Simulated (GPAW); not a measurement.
# CsI (Fm-3m): the I K absorption edge

Aim: the near-edge shape at the I K edge of CsI (Fm-3m), and what the core hole does to it.

Calculated with GPAW 26.7.0; X-ray absorption from dipole matrix elements to empty bands, plane-wave PAW LDA.

### Step 1. The structure

Symmetry: Fm-3m, No. 225, cubic system. Conventional cell: a = 7.810 Å, b = 7.810 Å, c = 7.810 Å, α = 90.00°, β = 90.00°, γ = 90.00°. Nearest to Cs lie 6 I at 3.91 Å. I has 6 Cs at 3.91 Å nearest. Farther neighbours and most contacts between anions are not listed.

### Step 2. Ground state of the crystal

The ground state comes first: it tells whether the system has a gap, which decides how the excited electron is treated.

File scf.py:

```python
import numpy as np
from ase import Atoms
from ase.parallel import parprint, paropen
from gpaw import GPAW, PW, FermiDirac, Mixer, MixerDif, setup_paths
from gpaw.test import gen
setup_paths.insert(0, '.')
gen('I', name='nch1s', xcname='LDA', corehole=(1, 0, 0), write_xml=True)
from gpaw.mpi import world
world.barrier()

atoms = Atoms('CsI',
    cell=[[0, 3.90508125, 3.90508125],
     [3.90508125, 0, 3.90508125],
     [3.90508125, 3.90508125, 0]],
    scaled_positions=[[0, 0, 0],
     [0.5, 0.5, 0.5]],
    pbc=True)
atoms.calc = calc = GPAW(legacy_gpaw=True, mode=PW(430, force_complex_dtype=True), xc='LDA', setups={1: 'nch1s'},
    kpts={'size': (6, 6, 6), 'gamma': True}, occupations=FermiDirac(0.05),
    charge=0, mixer=Mixer(0.1, 5, 50), maxiter=150,
    convergence={'density': 0.0001, 'eigenstates': 1e-6}, txt='scf.txt')
energy = atoms.get_potential_energy() + calc.get_reference_energy()
ef = calc.get_fermi_level()
out = dict(energy=energy, fermi=ef, forces=atoms.get_forces().tolist())
parprint(f'all-electron energy {energy:.4f} eV, Fermi level {ef:.4f} eV')
ev = np.array([[calc.get_eigenvalues(k, s) for k in range(len(calc.get_ibz_k_points()))] for s in range(calc.get_number_of_spins())])
out['homo'], out['lumo'], out['counts'] = ev[ev < ef].max(), ev[ev > ef].min(), sorted(set((ev < ef).sum((0, 2)).tolist()))
out['filled'] = (ev[:, 0] < ef).sum(1).tolist()
import json
with paropen('out.json', 'w') as f:
    json.dump(out, f)
```

Run with:

```
$ OMP_NUM_THREADS=1 mpirun -n 2 gpaw python scf.py
```

Numbers of over 12 decimals in the logs are rounded to 6 here.

The program printed:

```text
Input parameters:
  convergence: {density: 0.0001,
                eigenstates: 1e-06}
  kpts: {gamma: True,
         size: (6, 6, 6)}
  maxiter: 150
  mixer: {backend: pulay,
          beta: 0.1,
          method: separate,
          nmaxold: 5,
          weight: 50}
  mode: {ecut: 430.0,
         force_complex_dtype: True,
         name: pw}
  occupations: {fixmagmom: False,
                name: fermi-dirac,
                width: 0.05}
  setups: {1: nch1s}

Initialize ...

[... PAW data sets ...]

Reference energy: -405017.750490  # eV

Spin-paired calculation

[... convergence settings ...]
Symmetries present (total): 48
  [... symmetry matrices ...]

216 k-points: 6 x 6 x 6 Monkhorst-Pack grid + [1/12,1/12,1/12]
16 k-points in the irreducible part of the Brillouin zone
       k-points in crystal coordinates                weights
   0:     0.00000000    0.00000000    0.00000000          1/216
   1:     0.16666667    0.16666667    0.00000000          6/216
   2:     0.16666667    0.16666667    0.16666667          8/216
   3:     0.33333333    0.16666667    0.16666667         12/216
   4:     0.33333333    0.33333333   -0.33333333         12/216
   5:     0.33333333    0.33333333    0.00000000          6/216
   6:     0.33333333    0.33333333    0.16666667         24/216
   7:     0.33333333    0.33333333    0.33333333          8/216
   8:     0.50000000    0.33333333   -0.33333333         24/216
   9:     0.50000000    0.33333333   -0.16666667         12/216
          ...
  15:     0.50000000    0.50000000    0.50000000          4/216

Wave functions: Plane wave expansion
  Cutoff energy: 430.000 eV
  Number of coefficients (min, max): 2390, 2450
  Pulay-stress correction: 0.000000 eV/Ang^3 (de/decut=0.000000)
  Using FFTW library
  Wavefunction extrapolation:
    Improved wavefunction reuse through dual PAW basis

Occupation numbers: Fermi-Dirac:
  width: 0.0500  # eV

Eigensolver
   Davidson(niter=2)

Densities:
  Coarse grid: 27*27*27 grid
  Fine grid: 54*54*54 grid
  Total Charge: 0.000000

Density mixing:
  Method: separate
  Backend: pulay
  Linear mixing parameter: 0.1
  old densities: 5
  Width of damping distribution: 1.1
  Damping of long wavelength oscillations: 50

[... Hamiltonian set-up ...]
Number of atoms: 2
Number of atomic orbitals: 9
Number of bands in calculation: 9
Number of valence electrons: 16
Bands to converge: occupied

... initialized

Initializing position-dependent things.

Density initialized from atomic densities
Creating initial wave functions:
  9 bands from LCAO basis set

                   I

       Cs

Atomic positions and initial magnetic moments

Positions:
   0 Cs     0.000000    0.000000    0.000000    ( 0.0000,  0.0000,  0.0000)
   1 I      3.905081    3.905081    3.905081    ( 0.0000,  0.0000,  0.0000)

Unit cell:
           periodic     x           y           z      points  spacing
  1. axis:    yes    0.000000    3.905081    3.905081    27     0.1670
  2. axis:    yes    3.905081    0.000000    3.905081    27     0.1670
  3. axis:    yes    3.905081    3.905081    0.000000    27     0.1670

  Lengths:   5.522619   5.522619   5.522619
  Angles:   60.000000  60.000000  60.000000

Effective grid spacing dv^(1/3) = 0.1822

iter:   1    -6.238863
iter:   2    -6.170127   -2.28  -1.23
iter:   3    -6.040671   -2.16  -1.30
iter:   4    -6.028314   -2.74  -1.56
iter:   5    -6.026311   -3.19  -1.73
iter:   6    -6.024543c  -4.23  -2.26
iter:   7    -6.024256c  -3.77  -2.42
iter:   8    -6.023910c  -4.68  -2.59
iter:   9    -6.023935c  -5.36  -3.19
iter:  10    -6.023904c  -5.68  -2.99
iter:  11    -6.023905c  -6.59c -3.88
iter:  12    -6.023905c  -6.98c -4.17c

Converged after 12 iterations.

Dipole moment: (-0.000000, -0.000000, -0.000000) |e|*Ang

Energy contributions relative to reference atoms: (reference = -405017.750490)

Kinetic:         +4.732891
Potential:       -4.987642
External:        +0.000000
XC:              -5.698639
Entropy (-ST):   -0.000000
Local:           -0.070515
SIC:             +0.000000
--------------------------
Free energy:     -6.023905
Extrapolated:    -6.023905

Showing only first 2 kpts
 Kpt  Band  Eigenvalues  Occupancy
  0     6      0.39300    2.00000
  0     7      0.39300    2.00000
  0     8      3.93446    0.00000

  1     6      0.35300    2.00000
  1     7      0.35300    2.00000
  1     8      4.52659    0.00000

Fermi level: 1.84537

Gap: 3.541 eV
Transition (v -> c):
  (s=0, k=0, n=7, [0.00, 0.00, 0.00]) -> (s=0, k=0, n=8, [0.00, 0.00, 0.00])
No difference between direct/indirect transitions

Forces in eV/Ang:
  0 Cs    0.00000    0.00000   -0.00000
  1 I    -0.00000    0.00000    0.00000
Scalar-relativistic atomic LDA calculation for I (Iodine, Z=53)
Core hole in 1s state (1s occupation: 2.0)
750 radial gridpoints.
|------------------------------------------------|
|------------------------------------------------|
[... the atom generator's iteration count ...]

Energy contributions:
-------------------------
Kinetic:    +7449.955612
XC:          -175.139014
Potential: -14381.528657
-------------------------
Total:      -7106.712060

state      eigenvalue         ekin         rmax
-----------------------------------------------
1s^2.0 : -1209.139615  1543.035640        0.018
2s^2.0 :  -186.928855   323.216333        0.099
2p^6.0 :  -168.047964   304.619507        0.079
3s^2.0 :   -37.712101    93.981618        0.286
3p^6.0 :   -31.567703    87.105136        0.280
3d^10.0:   -22.279455    79.604171        0.232
4s^2.0 :    -6.613382    26.829787        0.681
4p^6.0 :    -4.680349    23.091242        0.715
4d^10.0:    -1.849952    16.785462        0.778
5s^2.0 :    -0.647743     4.526909        1.696
5p^5.0 :    -0.266097     2.796681        2.019
-----------------------------------------------
(units: Bohr and Hartree)

Generating PAW setup
Kinetic energy of the core from tauc = 7665.929858056256
Cutoffs:
rc(s)=2.200
rc(p)=2.200
rc(d)=2.200
rc(vbar)=1.980
rc(comp)=2.200
rc(nct)=2.200

Kinetic energy of the core states: 7426.918390
Charge: 0.0
Core electrons: 46.0
Valence electrons: 7.0
Pseudo-core charge: 1.967241
Shape function alpha=2.066
Pseudo-electron charge 9.858615
state    eigenvalue         norm
--------------------------------
5s(2) :    -0.647743     1.314114
*s    :     0.352257
5p(5) :    -0.266097     1.052629
*p    :     0.733903
*d    :     0.000000
--------------------------------

Diagonalizing with gridspacing h=0.050

state   all-electron     PAW
-------------------------------
5s:      -0.647743    -0.648146
5p:      -0.266097    -0.266411
*d:                    0.036048
*f:                    0.073074
-------------------------------
all-electron energy -405023.7744 eV, Fermi level 1.8454 eV
```

The job ended after 7.1 s (2 MPI ranks of Arm Neoverse V2, shared host; peak memory 0.17 GiB).

The mesh shows a gap of 3.54 eV, so the hole is first treated in a charged cell, without the excited electron.

### Step 3. Spectrum without a core hole, I atom 2

Without a hole the spectrum is the empty density of states of the right symmetry on the absorber, weighted by matrix elements. It needs only the small cell and serves as the baseline. The data set with a hole of occupation 0 only carries the core orbital.

The absorber has 6 Cs at 3.91 Å (octahedral, site symmetry m-3m).

File xas.py:

```python
import numpy as np
from ase import Atoms
from ase.parallel import parprint, paropen
from gpaw import GPAW, PW, FermiDirac, Mixer, MixerDif, setup_paths
from gpaw.test import gen
setup_paths.insert(0, '.')
gen('I', name='nch1s', xcname='LDA', corehole=(1, 0, 0), write_xml=True)
from gpaw.mpi import world
world.barrier()

atoms = Atoms('CsI',
    cell=[[0, 3.90508125, 3.90508125],
     [3.90508125, 0, 3.90508125],
     [3.90508125, 3.90508125, 0]],
    scaled_positions=[[0, 0, 0],
     [0.5, 0.5, 0.5]],
    pbc=True)
atoms.calc = calc = GPAW(legacy_gpaw=True, mode=PW(430, force_complex_dtype=True), xc='LDA', setups={1: 'nch1s'},
    kpts={'size': (6, 6, 6), 'gamma': True}, occupations=FermiDirac(0.02),
    charge=0, mixer=Mixer(0.1, 5, 50), maxiter=150,
    convergence={'density': 0.0001, 'eigenstates': 1e-6}, txt='scf.txt')
energy = atoms.get_potential_energy() + calc.get_reference_energy()
ef = calc.get_fermi_level()
out = dict(energy=energy, fermi=ef, forces=atoms.get_forces().tolist())
parprint(f'all-electron energy {energy:.4f} eV, Fermi level {ef:.4f} eV')
ev = np.array([[calc.get_eigenvalues(k, s) for k in range(len(calc.get_ibz_k_points()))] for s in range(calc.get_number_of_spins())])
out['homo'], out['lumo'], out['counts'] = ev[ev < ef].max(), ev[ev > ef].min(), sorted(set((ev < ef).sum((0, 2)).tolist()))
out['filled'] = (ev[:, 0] < ef).sum(1).tolist()

from ase.units import Ha
from gpaw.xas import dipole_matrix_elements
nb = int(calc.get_number_of_electrons() / 2) + 74
top, nb = nb, nb + 8 + nb // 12
nscf = calc.fixed_density(kpts={'size': (4, 4, 4), 'gamma': True}, nbands=nb,
    convergence={'bands': top, 'eigenstates': 1e-5}, maxiter=60, txt='nscf.txt')
cell = atoms.cell.array
ops = [cell.T @ U.T @ np.linalg.inv(cell.T) for U in nscf.wfs.kd.symmetry.op_scc]
filled = [8]  # bands filled in the ground state, by spin
E = np.arange(-25, 34, 0.1)
fwhm = np.interp(E, [4, 25], [10.6, 10.6])
Y, X, zero, highest = 0, 0, 1e9, 1e9
for spin in range(nscf.get_number_of_spins()):
    wfs = nscf.wfs
    A = dipole_matrix_elements(wfs.setups[1])
    eps = np.zeros((wfs.kd.nibzkpts, nb))
    d = np.zeros((3, A.shape[1], wfs.kd.nibzkpts, nb), complex)
    for kpt in wfs.kpt_u:
        if kpt.s == spin and 1 in kpt.P_ani:
            eps[kpt.k] = kpt.eps_n * Ha
            d[:, :, kpt.k] = (kpt.weight * wfs.nspins / 2) ** 0.5 * np.inner(A, kpt.P_ani[1])
    world.sum(eps)
    world.sum(d)
    T = np.einsum('amkn,bmkn->abkn', d, d.conj()).real
    T = sum(np.einsum('ai,ijkn,bj->abkn', R, T, R) for R in ops) / len(ops)
    empty = np.ones_like(eps, bool) & (np.arange(nb) >= filled[spin])
    zero, highest = min(zero, eps[empty].min()), min(highest, eps[:, top - 1].min())
    lines = [(eps, T, empty)] if spin == 0 else lines + [(eps, T, empty)]
for eps, T, empty in lines:
    f = np.einsum('aakn->akn', T).reshape(3, -1)
    x = eps.ravel() - zero
    w = np.interp(x, E, fwhm) / 2.35482
    g = np.exp(-0.5 * ((E[:, None] - x) / w) ** 2) / (w * (2 * np.pi) ** 0.5)
    Y = Y + (f * empty.ravel()) @ g.T
    X = X + (f * ~empty.ravel()) @ g.T
out.update(E=E.round(2).tolist(), xas=Y.tolist(), xes=X.tolist(), zero=zero, valid=highest - zero, nk=len(eps), nb=nb)
for i in range(0, len(E), 10):
    parprint(f'{E[i]:7.2f}', *(f'{v:10.3e}' for v in Y[:, i]))
import json
with paropen('out.json', 'w') as f:
    json.dump(out, f)
```

Run with:

```
$ OMP_NUM_THREADS=1 mpirun -n 2 gpaw python xas.py
```

The program printed:

```text
Input parameters:
  convergence: {density: 0.0001,
                eigenstates: 1e-06}
  kpts: {gamma: True,
         size: (6, 6, 6)}
  maxiter: 150
  mixer: {backend: pulay,
          beta: 0.1,
          method: separate,
          nmaxold: 5,
          weight: 50}
  mode: {ecut: 430.0,
         force_complex_dtype: True,
         name: pw}
  occupations: {fixmagmom: False,
                name: fermi-dirac,
[...]
*p    :     0.733903
*d    :     0.000000
--------------------------------

Diagonalizing with gridspacing h=0.050

state   all-electron     PAW
-------------------------------
5s:      -0.647743    -0.648146
5p:      -0.266097    -0.266411
*d:                    0.036048
*f:                    0.073074
-------------------------------
all-electron energy -405023.7744 eV, Fermi level 1.8454 eV
[...]
32.00  1.183e-08  1.183e-08  1.183e-08
  33.00  1.163e-08  1.163e-08  1.163e-08
[key lines of the parts left out:]
Converged after 12 iterations.
Dipole moment: (-0.000000, -0.000000, -0.000000) |e|*Ang
Free energy:     -6.023905
Fermi level: 1.84537
```

It took 21 s on 2 MPI ranks; peak memory 0.22 GiB.

The I K spectrum, I atom 2, no core hole (energy from the lowest empty level; intensity scaled to a mean of 1 over the first 20 eV):

| E (eV) | intensity |
| --- | --- |
| -2.0 | 0.31 |
| -1.0 | 0.40 |
| 0.0 | 0.51 |
| 1.0 | 0.61 |
| 2.0 | 0.72 |
| 3.0 | 0.82 |
| 4.0 | 0.90 |
| 5.0 | 0.97 |
| 6.0 | 1.02 |
| 7.0 | 1.05 |
| 8.0 | 1.08 |
| 9.0 | 1.09 |
| 10.0 | 1.09 |
| 11.0 | 1.09 |
| 12.0 | 1.09 |
| 13.0 | 1.09 |
| 14.0 | 1.09 |
| 15.0 | 1.08 |
| 16.0 | 1.08 |
| 17.0 | 1.09 |
| 18.0 | 1.09 |
| 19.0 | 1.10 |
| 20.0 | 1.11 |
| 21.0 | 1.12 |
| 22.0 | 1.13 |
| 23.0 | 1.14 |
| 24.0 | 1.14 |
| 25.0 | 1.15 |
| 26.0 | 1.14 |
| 27.0 | 1.14 |
| 28.0 | 1.13 |
| 29.0 | 1.12 |
| 30.0 | 1.10 |
| 31.0 | 1.09 |
| 32.0 | 1.07 |

Main maxima below 27 eV (height): 25.2 eV (1.15). A K edge sees empty p states on the absorber.

The same matrix elements for filled bands give the I K emission of I atom 2 (ground-state approximation; energy from the lowest empty level, largest value 1):

| E (eV) | emission |
| --- | --- |
| -24.00 | 0.00 |
| -23.25 | 0.00 |
| -22.50 | 0.00 |
| -21.75 | 0.00 |
| -21.00 | 0.00 |
| -20.25 | 0.00 |
| -19.50 | 0.00 |
| -18.75 | 0.00 |
| -18.00 | 0.01 |
| -17.25 | 0.01 |
| -16.50 | 0.02 |
| -15.75 | 0.03 |
| -15.00 | 0.05 |
| -14.25 | 0.07 |
| -13.50 | 0.10 |
| -12.75 | 0.15 |
| -12.00 | 0.20 |
| -11.25 | 0.26 |
| -10.50 | 0.34 |
| -9.75 | 0.43 |
| -9.00 | 0.52 |
| -8.25 | 0.62 |
| -7.50 | 0.72 |
| -6.75 | 0.82 |
| -6.00 | 0.89 |
| -5.25 | 0.95 |
| -4.50 | 0.99 |
| -3.75 | 1.00 |
| -3.00 | 0.98 |
| -2.25 | 0.94 |
| -1.50 | 0.87 |
| -0.75 | 0.79 |
| 0.00 | 0.69 |
| 0.75 | 0.59 |
| 1.50 | 0.49 |
| 2.25 | 0.40 |
| 3.00 | 0.31 |

Emission maxima: -3.8 eV (1.00).

### Step 4. Reference energy of the cell

The photon energy needs a difference of total energies, so the cell and mesh of the coming hole run are first run without a hole.

Edit scf.py of step 2 so:

```diff
@@ -18,3 +18,3 @@
 atoms.calc = calc = GPAW(legacy_gpaw=True, mode=PW(430, force_complex_dtype=True), xc='LDA', setups={1: 'nch1s'},
-    kpts={'size': (6, 6, 6), 'gamma': True}, occupations=FermiDirac(0.05),
+    kpts={'size': (4, 4, 4), 'gamma': True}, occupations=FermiDirac(0.02),
     charge=0, mixer=Mixer(0.1, 5, 50), maxiter=150,
```

Run with:

```
$ OMP_NUM_THREADS=1 mpirun -n 2 gpaw python scf.py
```

The program printed:

```text
Input parameters:
  convergence: {density: 0.0001,
                eigenstates: 1e-06}
  kpts: {gamma: True,
         size: (4, 4, 4)}
  maxiter: 150
  mixer: {backend: pulay,
          beta: 0.1,
          method: separate,
          nmaxold: 5,
          weight: 50}
  mode: {ecut: 430.0,
         force_complex_dtype: True,
         name: pw}
  occupations: {fixmagmom: False,
                name: fermi-dirac,
[...]
5s(2) :    -0.647743     1.314114
*s    :     0.352257
5p(5) :    -0.266097     1.052629
*p    :     0.733903
*d    :     0.000000
--------------------------------

Diagonalizing with gridspacing h=0.050

state   all-electron     PAW
-------------------------------
5s:      -0.647743    -0.648146
5p:      -0.266097    -0.266411
*d:                    0.036048
*f:                    0.073074
-------------------------------
all-electron energy -405023.7742 eV, Fermi level 1.8454 eV
[key lines of the parts left out:]
Converged after 12 iterations.
Dipole moment: (-0.000000, -0.000000, -0.000000) |e|*Ang
Free energy:     -6.023674
Fermi level: 1.84537
```

Run time: 4.4 s. Hardware: 2 MPI ranks; peak memory 0.17 GiB.

Reference energy: -405023.774 eV with the cores included.

(Continued in part 2 of 3.)

[Banner, clock and machine lines of the logs are left out without a mark of their own.]

[Logs are printed without paths, hosts, clocks, repeated set-up lines and the standing remarks that a program may print on its own settings, such as how far it seeks lower states.]

[Hosts, paths, dates, database ids (printed as entryN), source tags and the programs' standing remarks are cut or masked in the printed files.]

[Lists of maxima count a maximum above −3 eV only where it reaches 4 % of the highest in the window and stands out from its surroundings by 2 % of it (1.5 % where it reaches 55 %); shoulders and weaker maxima are passed over, and of the rest the first, up to two pre-edge ones and the few strongest are named.]
